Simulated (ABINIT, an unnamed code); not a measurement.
Planning a run of ABINIT 10.8.3 on K2Se (Fm-3m). The input:

```
acell 3*1.0 Angstrom
rprim 
  0.000000000000 3.838000000000 3.838000000000
  3.838000000000 0.000000000000 3.838000000000
  3.838000000000 3.838000000000 0.000000000000
ntypat 2
znucl 19 34
natom 3
typat 1 1 2
xred 
  0.250000000000 0.250000000000 0.250000000000
  0.750000000000 0.750000000000 0.750000000000
  0.000000000000 0.000000000000 0.000000000000
pp_dirpath "pseudos"
pseudos "K.upf, Se.upf"
ecut 48
ngkpt 4 4 4
nshiftk 1
shiftk 0 0 0
kptopt 1
chksymbreak 0
istwfk *1
occopt 1
irdwfk 1
optdriver 4
nband 95
gwcalctyp 0
ecutsigx 48
symsigma 1
nkptgw 2
kptgw 
  0.5000000000 0.5000000000 0.0000000000
  0.0000000000 0.0000000000 0.0000000000
bdgw 
  20 23
  19 24
ecuteps 4.2
irdscr 1
ppmodel 1
indata_prefix "in"
outdata_prefix "out"
tmpdata_prefix "tmp"
```

```sh
OMP_NUM_THREADS=1 mpirun -n 4 abinit run.abi > log
```

Question: Estimate wall time and host memory on 4 MPI ranks of Arm Neoverse V1, shared host.

It took 21 s; on shared hardware allow 10 s to 42 s. Peak host memory was 2.2 GiB.

[Paths, hosts, dates, memory and timing lines, banners, echoed tables and standing remarks are left out of the program output.]

[Logs are printed without paths, hosts, clocks, repeated set-up lines and the standing remarks that a program may print on its own settings, such as how far it seeks lower states.]

[Runs of the session that timed out or met a known fault of the program may be left out.]

[Hosts, paths, dates, database ids (printed as entryN), source tags and the programs' standing remarks are cut or masked in the printed files.]

[G0W0 gaps are taken among the corrected bands and points alone; a level outside them can change the order at an edge.]

[Where the unnamed code stands beside ABINIT at settings called matched, ABINIT's density can come from a denser mesh and the files from another edition; pairs whose starting gaps differed by over 0.03 eV were left out, so agreement reads better than it is.]
